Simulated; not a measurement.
# ScSi2 with a Sc vacancy: unfolded bands, part 2 of 3

How much of the parent's band structure survives the defect in ScSi2 with a Sc vacancy?

DFT, PBE, plane-wave PAW, default files, scalar-relativistic.

So far. Step 2 (The host crystal): At this lattice the functional leaves a pressure of 25.2 GPa, which widens the bands against the functional's own equilibrium. Step 2 (The host crystal): The run ends at a pressure of 25.16 GPa.

## 4. Unfolding onto the small cell

The supercell folds the bands of 8 small cells together. Projecting each state on the small cell's wave vectors undoes that and gives the initial-state part of what angle-resolved photoemission maps, without matrix elements.

input.yaml

```yaml
crystal:
  lattice:
    - [-5.49, 3.1696529779, 3.87]
    - [-5.49, 3.1696529779, -3.87]
    - [-3.66, -6.3393059558, -3.87]
  atoms:
    - { symbol: Sc, position: [0.6329618137, 0.8670381863, 0.7659236274] }
    - { symbol: Sc, position: [0.1170381863, 0.3829618137, 0.7340763726] }
    - { symbol: Sc, position: [0.27665322, 0.7261930823, 0.5504601377] }
    - { symbol: Sc, position: [0.7738069177, 0.22334678, 0.5504601377] }
    - { symbol: Sc, position: [0.375, 0.125, 0.25] }
    - { symbol: Sc, position: [0.47334678, 0.5238069177, -0.0504601377] }
    - { symbol: Sc, position: [-0.0238069177, 0.02665322, -0.0504601377] }
    - { symbol: Si, position: [0.6424641778, 0.6817345961, 0.4728774665] }
    - { symbol: Si, position: [0.1546120626, 0.1695867113, 0.4728774665] }
    - { symbol: Si, position: [0.2108239239, 0.669486357, 0.25] }
    - { symbol: Si, position: [0.919486357, -0.0391760761, 0.25] }
    - { symbol: Si, position: [0.9317345961, 0.3924641778, 0.0271225335] }
    - { symbol: Si, position: [0.4195867113, 0.9046120626, 0.0271225335] }
    - { symbol: Si, position: [0.5341867059, 0.2841867059, 0.75] }
    - { symbol: Si, position: [0.0341867059, 0.7841867059, 0.75] }
    - { symbol: Si, position: [0.8182654039, 0.8575358222, 0.4728774665] }
    - { symbol: Si, position: [0.3304132887, 0.3453879374, 0.4728774665] }
    - { symbol: Si, position: [0.5391760761, 0.580513643, 0.25] }
    - { symbol: Si, position: [0.830513643, 0.2891760761, 0.25] }
    - { symbol: Si, position: [0.1075358222, 0.5682654039, 0.0271225335] }
    - { symbol: Si, position: [0.5953879374, 0.0804132887, 0.0271225335] }
    - { symbol: Si, position: [0.7158132941, 0.4658132941, 0.75] }
    - { symbol: Si, position: [0.2158132941, 0.9658132941, 0.75] }
kpoints:
  mp_grid: { grid: [6, 6, 6] }
scf:
  occupations: { method: fermi_dirac, width: 0.05 }
  n_extra_bands: 24
hamiltonian:
  xc: pbe
  pseudopotentials: { kind: paw }
output:
  forces: true
  stress: true
  dos:
    projected:
      site_lists:
        Sc1: [0, 1]
        Sc3: [2, 3, 5, 6]
        Sc5: [4]
        Si8: [7, 8, 11, 12, 15, 16, 19, 20]
        Si10: [9, 10, 17, 18]
        Si14: [13, 14, 21, 22]
    de: 0.05
    e_range: [-30, 12]
    method: { smearing: { sigma: 0.1, scheme: gaussian } }
  eigenstates:
    kpoints:
      - [0.0, 0.0, 0.0]
      - [-0.0625, -0.0625, -0.125]
      - [-0.125, -0.125, -0.25]
      - [-0.1875, -0.1875, -0.375]
      - [-0.25, -0.25, -0.5]
      - [-0.3125, -0.3125, 0.375]
      # [... 34 more points ...]
      - [0.375, 0.375, 0.250001]
      - [0.5, -0.5, 0.166668]
    e_range: [-9.0, 4.0]
    unfold: { supercell_matrix: [[-1, 1, 1], [-1, 1, -1], [-2, -2, -1]] }
```

Launch:

```
> dft run input.yaml --threads 2 --pin off --max-ram 6144MiB --backend cpu --events-out ev --progress --plain --runs-dir out
```

Numbers of over 12 decimals in the logs are rounded to 6 here.

Log:

```text
[...]
Crystal: 23 atoms, lattice volume = 359.165 Å³
Basis set: ecut = 420 eV, 7041 PW (Γ), exchange–correlation on 100×100×120 points (8 copies of the dense FFT grid, shifted against one another)
Bands: 95, of which v1, the nominal top of the filled ones, is band 71 counted from 1 (70 counted from 0)
Symmetry: 8 space group operations
[...]
k-points: 46 of 216
[...]
SCF iter   1: F=—  HF=-25126.131321 eV  |F-HF|=—  |Δ(HF+E_count)|=         —  Δρ=5.29e-3  dr2=1.90e-1  ethr=1.77e-3  ⟨swp⟩=6.6  Hψ=20994  notcnv=0  defer=71
[...]
SCF iter   8: F=-25126.097194 eV  HF=-25126.097194 eV  |F-HF|=3.08e-9  |Δ(HF+E_count)|=   2.19e-7  Δρ=2.12e-6  dr2=2.54e-8  ethr=7.09e-11  ⟨swp⟩=13.8  Hψ=20854  notcnv=0
SCF 1 converged in 8 iterations: F = -25126.097194 eV  dr2 = 2.54e-8
[...]
NSCF: frozen V_eff on 42 k-points
SCF converged after 8 iterations
Free energy (F): -25126.097194 eV
[...]
Internal energy: -25125.995523 eV  (E = F + TS)
E sigma→0 (E₀):  -25126.046358 eV
Entropy (-TS):   -0.101671 eV (-4.420 meV/atom)
Fermi energy:    11.537200 eV
[...]
--- Forces (eV/Å), atoms counted from 1 ---
  atom   1  Sc     0.01047414     0.01814175     0.00000000
  atom   2  Sc    -0.01047414    -0.01814175    -0.00000000
  atom   3  Sc    -0.00001673    -0.00557248    -0.00000000
  atom   4  Sc    -0.00481755    -0.00280073    -0.00000000
  atom   5  Sc     0.00000000     0.00000000     0.00000000
  atom   6  Sc     0.00001673     0.00557248    -0.00000000
  atom   7  Sc     0.00481755     0.00280073    -0.00000000
  atom   8  Si     0.00191365    -0.00073633    -0.00400457
  atom   9  Si     0.00191365    -0.00073633     0.00400457
  atom  10  Si     0.00018137    -0.00010472     0.02228489
  atom  11  Si     0.00018137    -0.00010472    -0.02228489
  atom  12  Si     0.00159451    -0.00128911     0.00400457
  atom  13  Si     0.00159451    -0.00128911    -0.00400457
  atom  14  Si     0.00506394    -0.00292367     0.00000000
  atom  15  Si     0.00506394    -0.00292367     0.00000000
  atom  16  Si    -0.00159451     0.00128911    -0.00400457
  atom  17  Si    -0.00159451     0.00128911     0.00400457
  atom  18  Si    -0.00018137     0.00010472    -0.02228489
  atom  19  Si    -0.00018137     0.00010472     0.02228489
  atom  20  Si    -0.00191365     0.00073633     0.00400457
  atom  21  Si    -0.00191365     0.00073633    -0.00400457
  atom  22  Si    -0.00506394     0.00292367     0.00000000
  atom  23  Si    -0.00506394     0.00292367     0.00000000
  max |Σ_I F_I| component: 7.98e-17 eV/Å
--- Stress (GPa, compression-positive) ---
       18.953644       6.411785       0.000000
        6.411785      26.357336       0.000000
        0.000000       0.000000      13.362141
  P = ⅓ Tr σ = 19.5577 GPa (195.577 kbar)
--- Band table (eV; the first three rows and the last of 46) ---
  k-point 0: bands = [... 67 lower, 11.3249, 11.4549, 11.5182, 11.5806, 11.7897, 12.1800, 12.3994, 12.4296, ... 20 higher]
  k-point 1: bands = [... 67 lower, 11.3618, 11.4867, 11.7320, 11.7326, 11.7852, 11.8972, 12.1354, 12.1554, ... 20 higher]
  k-point 2: bands = [... 67 lower, 11.2241, 11.3470, 11.5224, 11.5489, 11.6741, 11.6866, 12.0624, 12.2105, ... 20 higher]
  k-point 45: bands = [... 67 lower, 11.2261, 11.2548, 11.3509, 11.4359, 11.4960, 11.6225, 11.7702, 12.3777, ... 20 higher]
```

Wall time 97 s (2 threads of Arm Neoverse V2, shared host); peak memory 1.7 GiB; 3.2 min of CPU time.

This step gave:

* pressure: 19.56 GPa
* zero of energy: Fermi level
* share of occupied states in no projected shell: 0.0126 of the occupied states in the window
* DOS at the Fermi level: 12.47 states/eV/cell

A(k,E), total over k along the path and E. Zero: Fermi level.

Values in eV⁻¹, 12 rows by 16 columns, each cell a mean:
```
1.82 1.70 1.33 1.06 0.93 0.68 0.93 1.64 1.60 1.20 1.26 1.18 1.31 1.25 1.20 1.03
0.97 0.99 1.00 0.80 0.76 1.00 1.25 1.04 1.11 1.19 1.44 1.32 0.81 0.51 0.67 0.72
0.77 0.45 0.59 0.69 0.68 1.03 0.86 0.66 0.85 1.68 1.60 1.42 1.30 0.97 0.75 0.46
0.71 0.62 0.40 0.63 0.75 0.70 0.54 0.63 0.77 0.67 1.03 1.13 0.43 0.28 0.25 0.28
0.54 0.76 0.93 0.77 0.88 0.56 0.53 0.59 0.69 0.86 1.02 1.15 0.56 0.30 0.22 0.20
1.78 1.23 0.98 0.75 0.38 0.53 0.83 1.43 1.64 0.82 0.41 0.38 0.76 0.64 0.40 0.63
0.64 0.60 0.74 0.48 0.18 0.19 0.44 0.76 0.54 0.41 0.16 0.14 0.50 0.83 0.98 0.54
0.24 0.50 0.25 0.40 0.15 0.17 0.63 0.49 0.24 0.42 0.23 0.15 0.45 0.49 1.04 0.66
0.14 0.40 0.18 0.35 0.21 0.45 0.60 0.21 0.14 0.23 0.42 0.41 0.51 0.53 0.27 0.86
0.14 0.20 0.23 0.10 0.75 0.70 0.33 0.10 0.16 0.13 0.10 0.18 0.37 0.50 0.10 0.13
0.04 0.12 0.29 0.10 0.26 0.28 0.16 0.06 0.03 0.18 0.13 0.09 0.11 0.45 0.29 0.12
0.03 0.05 0.26 0.24 0.27 0.23 0.07 0.03 0.02 0.05 0.25 0.11 0.09 0.12 0.67 0.76
```
Columns: k along the path (Å⁻¹) from 0 to 5.08 (not evenly spaced); rows upwards: E (eV) from -8.7 to 2.56.

Peaks of A(k,E) at the labelled points: for each region the eleven nearest the zero at most, each over 6 % of that point's highest, and the highest may be left out; weight and spread sum the levels within three half widths or 0.3 eV, so near peaks share levels. Peaks of the spectral function, the first 40 of 62 rows:

```csv
point,weight on,E (eV),A (1/eV),weight near the peak,rms spread of levels (eV)
Γ,total,-5.94,0.295,0.19,0.164
Γ,total,-3.92,0.933,0.408,0.031
Γ,total,-2.64,2.269,2.298,0.226
Γ,total,-2.32,2.472,1.661,0.162
Γ,total,-1.7,0.689,0.328,0.135
Γ,total,-0.8,1.132,0.474,0.062
Γ,total,-0.18,1.545,0.962,0.168
Γ,total,0.96,1.065,0.545,0.157
Γ,total,1.88,3.151,2.033,0.146
Γ,total,2.56,1.405,0.841,0.136
M,total,-3.78,1.686,0.885,0.101
M,total,-3,0.75,0.339,0.169
M,total,-2.1,3.016,1.558,0.091
M,total,-1.4,0.334,0.098,0.139
M,total,-0.74,0.414,0.211,0.205
M,total,0.32,1.153,0.665,0.099
M,total,0.98,0.938,0.742,0.166
M,total,1.32,1.405,1.084,0.221
M,total,1.92,1.131,1.159,0.294
M,total,2.22,1.252,1.329,0.294
M,total,2.62,1.33,0.983,0.199
K,total,-5.42,0.133,0.054,0.226
K,total,-4.86,0.206,0.079,0.078
K,total,-3.82,0.24,0.138,0.158
K,total,-2.54,0.576,0.333,0.172
K,total,-1.52,1.803,1.383,0.129
K,total,-1.3,2.028,1.476,0.184
K,total,-0.22,0.737,0.453,0.158
K,total,0.7,1.125,0.695,0.199
K,total,1.12,0.733,0.787,0.29
K,total,1.84,1.626,1.156,0.165
A,total,-5.92,0.64,0.521,0.222
A,total,-5.48,0.67,0.573,0.246
A,total,-2.56,0.398,0.177,0.121
A,total,-1.54,1.802,1.514,0.209
A,total,-1.18,1.946,1.459,0.192
A,total,-0.3,3.567,2.06,0.137
A,total,0.86,1.684,0.997,0.128
A,total,1.06,1.562,1.447,0.217
A,total,1.34,1.517,1.094,0.198
```

The DOS has structure finer than the step of the table below, so its rows give means over 1 eV, whole bins alone (the curve runs from -30.0 to 2.33 eV). Peaks (eV: height): total -28.2: 60.4, -27.7: 71.8; Si 3p -4.3: 8.69, -3.4: 8.40, -3.2: 8.63, 1.7: 4.15; Sc 3d -0.1: 6.02, 1.1: 8.79; Si 3s -11.2: 3.45, -10.6: 3.58, -10.1: 4.07, -7.7: 2.35; Sc 4p* 0.0: 0.987, 1.1: 1.55.

* holds the states left over by the projection beside any projected weight of its own. DOS against E, zero at the Fermi level; means over each step; values in states/eV/cell:

```csv
E (eV),total,Si 3p,Sc 3d,Si 3s,Sc 4p*,Sc 4s,Sc 3p
-29,0.00295,4.4e-5,0,7.7e-6,0,2.1e-6,0.00289
-28,38.0,0.570,0.0278,0.101,0,0.0320,37.3
-27,3.97,0.0427,0.00524,0.00691,0,0.00502,3.91
-26,0,0,0,0,0,0,0
-25,0,0,0,0,0,0,0
-24,0,0,0,0,0,0,0
-23,0,0,0,0,0,0,0
-22,0,0,0,0,0,0,0
-21,0,0,0,0,0,0,0
-20,0,0,0,0,0,0,0
-19,0,0,0,0,0,0,0
-18,0,0,0,0,0,0,0
-17,0,0,0,0,0,0,0
-16,0,0,0,0,0,0,0
-15,0,0,0,0,0,0,0
-14,0,0,0,2.7e-5,0,1.3e-5,0
-13,1.56,0.173,0.0144,1.02,0.0104,0.338,0
-12,3.94,0.833,0.0948,2.54,0.0628,0.406,0
-11,5.21,1.45,0.289,3.13,0.0960,0.240,0
-10,4.96,1.57,0.420,2.84,0.0711,0.0658,0
-9,3.16,1.41,0.222,1.39,0.0406,0.102,0
-8,5.20,2.66,0.385,1.99,0.0725,0.0934,0
-7,3.47,1.97,0.293,1.10,0.0412,0.0620,0
-6,6.08,4.42,0.468,0.849,0.0819,0.266,0
-5,8.76,6.86,0.813,0.623,0.138,0.320,0
-4,10.3,8.14,1.20,0.458,0.201,0.298,0
-3,10.8,7.62,2.25,0.486,0.263,0.218,0
-2,8.42,4.70,2.83,0.482,0.303,0.102,0
-1,7.39,2.65,3.58,0.545,0.464,0.157,0
0,10.8,3.50,5.09,1.09,0.858,0.272,0
1,13.3,3.46,6.94,1.24,1.25,0.450,0
```

Sums over each group's atoms; a table of it gives point samples, which can step over narrow peaks. Table of DOS of the group by E, zero at the Fermi level; 7 of 15 lines; values in states/eV:

```csv
E (eV),Si8: Si 3p,Si14: Si 3p,Si10: Si 3p,Sc3: Sc 3d,Si8: Si 3s,Sc1: Sc 3d,Si10: Si 3s
-28,0.319,0.152,0.0605,0.0171,0.0532,0.00450,0.0141
-26,0,0,0,0,0,0,0
-24,0,0,0,0,0,0,0
-22,0,0,0,0,0,0,0
-20,0,0,0,0,0,0,0
-18,0,0,0,0,0,0,0
-16,0,0,0,0,0,0,0
-14,0,0,0,0,0,0,0
-12,0.353,0.134,0.326,0.0499,1.21,0.0224,0.722
-10,0.767,0.584,0.461,0.293,2.16,0.163,0.435
-8,1.24,0.739,0.653,0.219,1.12,0.0897,0.337
-6,2.04,0.948,1.50,0.319,0.479,0.0893,0.153
-4,3.91,2.71,1.69,0.698,0.235,0.293,0.110
-2,3.06,0.784,0.693,1.48,0.201,0.758,0.212
0,1.65,0.967,1.43,3.05,0.608,1.94,0.327
2,1.69,0.688,1.12,5.76,0.675,3.89,0.247
```

Simulated valence spectra by photon energy, shown to 13 eV, since a deeper line would dwarf them at some energies; the 100 % can be that line's tail at the edge; this run's widths, added to any smearing of the DOS itself: Gaussian 0.2 eV, Lorentzian 0.1 eV plus 0.03 an eV of depth. Intensity against binding energy, zero at the Fermi level; values in % of the maximum within 13 eV:

```csv
binding energy (eV),21.2 eV,40.8 eV,1486.7 eV,9251.7 eV
-1,1.45,1.49,1.83,1.03
0,58.9,58.9,35.4,22.7
1,71.0,70.7,37.1,20.9
2,58.4,59.6,43.1,21.7
3,50.7,53.4,53.4,24.3
4,31.7,35.3,54.3,26.6
5,24.2,27.7,55.1,33.0
6,15.1,18.1,49.6,36.7
7,9.61,12.0,45.7,40.0
8,11.8,15.4,69.4,63.7
9,8.03,10.8,54.6,51.9
10,12.7,17.4,94.2,93.3
11,7.61,14.5,95.6,96.9
12,-,9.48,79.7,82.9
```

Maxima picked by a test of local sharpness, so broad peaks and shoulders can be missing; peaks within 0.45 eV of a curve's cut are left out. Valence peaks, by row:

```csv
photon energy (eV),binding energy (eV),height (% of the maximum within 13 eV),main shell,its share (%)
21.2,10.1,12.96,Sc 3d,61.63
21.2,7.75,12.51,Sc 3d,60.37
21.2,2.5,61.92,Sc 3d,87.4
21.2,1.15,71.66,Sc 3d,94.81
21.2,0.2,100,Sc 3d,94.82
40.8,10.1,17.94,Sc 3d,43.81
40.8,7.75,16.17,Sc 3d,45.38
40.8,2.55,64.13,Sc 3d,81.64
40.8,1.75,63.79,Sc 3d,88.12
40.8,1.15,71.5,Sc 3d,92.16
40.8,0.2,100,Sc 3d,91.97
1487,27.8,1628,Sc 3p,99.78
1487,11.2,96.7,Si 3s,88.84
1487,10.45,100,Si 3s,89.24
1487,10.25,99.8,Si 3s,89.28
1487,7.8,70.48,Si 3s,79.76
1487,4.95,55.49,Si 3p,50.68
1487,4.35,56.47,Si 3p,57.06
1487,3.2,54.74,Si 3p,58.45
1487,2.6,55.49,Si 3p,51.1
1487,1.9,43.51,Si 3p,42.74
1487,1.25,38.11,Si 3s,37.37
1487,0.25,62.66,Si 3s,48.91
9252,27.8,495.3,Sc 3p,99.46
9252,11.25,98.6,Si 3s,93.24
9252,10.5,100,Si 3s,95.61
9252,7.8,64.29,Si 3s,93.67
9252,6.15,37.02,Si 3s,80.96
9252,5,33.08,Si 3s,66.47
9252,3.4,26.32,Si 3s,61.84
9252,2.6,27.08,Si 3s,66.09
9252,1.9,22.04,Si 3s,74.44
9252,0.3,41.89,Si 3s,78.78
```

The intensity has structure finer than the step of the table below, so its rows give means over 1 eV, whole bins alone (the curve runs from -30.0 to 1.43 eV). Peaks (eV: height): Sc L-alpha -0.3: 99.9; Si K-beta -4.0: 100.0; Si K-beta, E along x -4.4: 97.5; Si K-beta, E along y -4.2: 96.0; Si K-beta, E along z -3.0: 149.

Shapes are the site's partial DOS without matrix elements, which overweights lines from ligand s bands. The intensity by emission energy less the core level's binding energy, zero at the Fermi level; means over each step; values in % of the unpolarised maximum:

```csv
emission energy less the core level's binding energy (eV),Sc L-alpha,Si K-beta,"Si K-beta, E along x","Si K-beta, E along y","Si K-beta, E along z","Si L2,3"
-29,0.114,1.27,1.10,1.17,1.54,0.481
-28,0.338,3.25,2.78,3.07,3.90,1.80
-27,0.209,1.94,1.67,1.92,2.24,0.858
-26,0.0735,0.668,0.593,0.661,0.748,0.258
-25,0.0526,0.389,0.362,0.389,0.416,0.181
-24,0.0492,0.311,0.300,0.316,0.317,0.172
-23,0.0509,0.292,0.289,0.300,0.286,0.183
-22,0.0551,0.298,0.302,0.310,0.282,0.207
-21,0.0614,0.321,0.330,0.338,0.296,0.243
-20,0.0698,0.360,0.375,0.381,0.323,0.296
-19,0.0810,0.415,0.437,0.444,0.363,0.372
-18,0.0961,0.493,0.526,0.533,0.420,0.487
-17,0.117,0.606,0.654,0.664,0.501,0.674
-16,0.149,0.782,0.855,0.867,0.622,1.01
-15,0.201,1.09,1.21,1.23,0.830,1.75
-14,0.317,1.80,2.04,2.06,1.32,4.59
-13,0.812,4.68,5.33,5.33,3.37,33.4
-12,2.58,11.4,13.4,13.7,7.22,76.5
-11,6.03,18.1,22.8,23.5,7.82,94.9
-10,8.17,20.5,25.9,26.8,8.76,86.4
-9,6.01,22.4,27.2,27.5,12.4,50.3
-8,8.06,32.0,39.4,40.2,16.4,60.2
-7,7.63,34.1,39.1,38.7,24.4,38.4
-6,11.0,57.4,60.7,59.7,51.9,28.1
-5,18.4,85.3,87.9,87.0,81.1,21.2
-4,27.2,98.7,92.0,92.8,111,15.9
-3,47.8,92.4,66.0,67.8,143,16.2
-2,61.8,63.4,40.9,40.5,109,16.1
-1,77.4,40.1,30.1,30.7,59.4,18.3
0,56.9,25.1,22.5,23.0,28.3,18.2
```

Sums over each group's atoms; left-over states aren't shared out by site. Site centres, by row:

```csv
group,element,shell,occupied states,centre of occupied part (eV),centre up to the window's top (eV)
Sc1,Sc,4s,0.769,-7.081,-4.028
Sc1,Sc,3p,11.83,-28.19,-28.19
Sc1,Sc,3d,4.189,-2.704,-0.1445
Sc3,Sc,4s,1.679,-7.58,-4.988
Sc3,Sc,3p,23.47,-27.64,-27.64
Sc3,Sc,3d,9.216,-2.995,-0.6567
Sc5,Sc,4s,0.4118,-7.085,-3.639
Sc5,Sc,3p,5.899,-27.94,-27.94
Sc5,Sc,3d,2.184,-2.632,-0.1543
Si8,Si,3s,9.154,-8.613,-7.048
Si8,Si,3p,23.73,-4.785,-3.91
Si10,Si,3s,4.611,-8.629,-7.443
Si10,Si,3p,11.23,-5.398,-4.043
Si14,Si,3s,4.349,-9.224,-7.922
Si14,Si,3p,11.98,-5.259,-4.475
```

Shapes are the site's partial DOS without matrix elements, which overweights lines from ligand s bands. Emission peaks, by row:

```csv
line,energy (eV),height (%)
Sc L-alpha,-10.05,9.042
Sc L-alpha,-7.7,8.638
Sc L-alpha,-2.5,60.34
Sc L-alpha,-1.05,76.68
Sc L-alpha,-0.25,100
Si K-beta,-10.2,21.26
Si K-beta,-7.75,34.01
Si K-beta,-4,100
Si K-beta,-0.45,38.77
"Si K-beta, E along x",-10.2,27.24
"Si K-beta, E along x",-7.85,41.34
"Si K-beta, E along x",-4.35,97.64
"Si K-beta, E along x",-0.35,34.14
"Si K-beta, E along y",-10.15,28.11
"Si K-beta, E along y",-7.85,42.27
"Si K-beta, E along y",-4.2,96.09
"Si K-beta, E along y",-0.4,35.75
"Si K-beta, E along z",-2.95,149.1
"Si L2,3",-11.2,95.47
"Si L2,3",-10.5,99.33
"Si L2,3",-10.15,100
"Si L2,3",-7.8,63.09
"Si L2,3",-6.3,31.6
"Si L2,3",-4.95,22.63
"Si L2,3",-2.55,18.62
"Si L2,3",-0.25,36.63
```

Recipe: projected DOS times atomic cross section and asymmetry factor (unpolarised light, 90° from the beam), occupied states only, Fermi edge at 20 K, a Lorentzian width of 0.1 eV growing by 0.03 eV per eV of binding energy, and a resolution of 0.2 eV. Curves are cut 10 eV under the photon energy, above any shell that the free atom's threshold puts out of reach, or at the lower edge of the window: 11.2 eV at 21.2 eV, 26.6 eV at 40.8 eV, 30 eV at 1486.7 eV and 30 eV at 9251.7 eV. A star in tables and legends marks shells that hold the states left over by the projection (1.3 % of the filled ones), a stand-in for orbitals that the files don't project on. Matrix elements of the solid and inelastic losses aren't modelled, nor non-dipole terms, which matter above 3 keV.

How the area divides among the shells (%):

```csv
shell,21.2 eV,40.8 eV,1486.7 eV,9251.7 eV
Sc 4s,0.4,0.5,0.9,3.5
Sc 3p,0.0,0.0,77.7,56.1
Sc 3d,82.3,71.4,1.1,0.1
Si 3s,4.2,11.2,14.9,38.0
Si 3p,12.8,16.8,5.3,2.1
```

Cross sections used, in Mb an electron:

```csv
shell,21.2 eV,40.8 eV,1486.7 eV,9251.7 eV
Sc 4s,0.085,0.060,2.0e-4,2.8e-6
Sc 3p,-,-,0.0015,4.4e-6
Sc 3d,3.1,1.8,5.7e-5,2.4e-8
Si 3s,0.13,0.19,5.3e-4,4.8e-6
Si 3p,0.15,0.14,8.8e-5,1.4e-7
```

The largest force component on a free atom is 0.022 eV/Å, so the atoms are at rest for these settings too. At the Fermi level the DOS is 12.47 states/eV a cell, and on the broadened curves Sc 3d holds 48 % of the total there.

(Part 2 of 3 ends here.)

[Logs are printed without paths, hosts, clocks, repeated set-up lines and the standing remarks that a program may print on its own settings, such as how far it seeks lower states.]

[Hosts, paths, dates, database ids (printed as entryN), source tags and the programs' standing remarks are cut or masked in the printed files.]

[Maps of the electrostatic potential energy from the program leave out the sawtooth potential of an applied field or a dipole correction, so their vacuum need not be flat; work functions include it.]
